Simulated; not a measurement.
In doubt: masses and optical values from hybrid runs of this build are listed as unsure, which bears on the screening that GW takes from such a start.

Rows from a G0W0 calculation on H5PbCI3N2 (Pmm2) (G0W0 on HSE06, plane waves, PAW; PAW set soft_1; 2×2×2 mesh, 608 empty bands, screening to 100 eV, PAW set soft_1 files), in eV. Spin-orbit coupling is left out.

| row | Σx | Σc | Vxc | Z |
| --- | --- | --- | --- | --- |
| A | -7.41 | -3.42 | -10.98 | 0.78 |
| B | -17.60 | 1.18 | -16.04 | 0.78 |
| C | -7.39 | -3.40 | -10.94 | 0.79 |
| D | -17.22 | 1.97 | -14.78 | 0.76 |
| E | -17.40 | 1.97 | -14.97 | 0.76 |
| F | -7.62 | -3.44 | -11.24 | 0.79 |

Question: Which rows are filled states and which are empty ones, and how can one tell?

Filled: B, D and E. Empty: A, C and F. The sign of Σc tells: for a filled state bare exchange, which holds its interaction with itself, lies below Vxc (Σx − Vxc is -1.6 eV or lower here) and screening gives part back as a positive Σc. For an empty state Σx lies above Vxc (+3.6 eV or more) and the Coulomb hole leaves Σc negative.

Cost of the run (G0W0, HSE06, H5PbCI3N2, 12 atoms, k-mesh 2×2×2, cutoff 420 eV, 608 empty bands, screening cutoff 100 eV, contour deformation): 25 s of wall time on 1 × NVIDIA GB200 with 24 threads of Arm Neoverse V2, shared host.

[Runs of the session that timed out or met a known fault of the program may be left out.]

[Cells called generated may have been cut or substituted from an entry of the Crystallography Open Database or the Materials Project.]

[Hosts, paths, dates, database ids (printed as entryN), source tags and the programs' standing remarks are cut or masked in the printed files.]
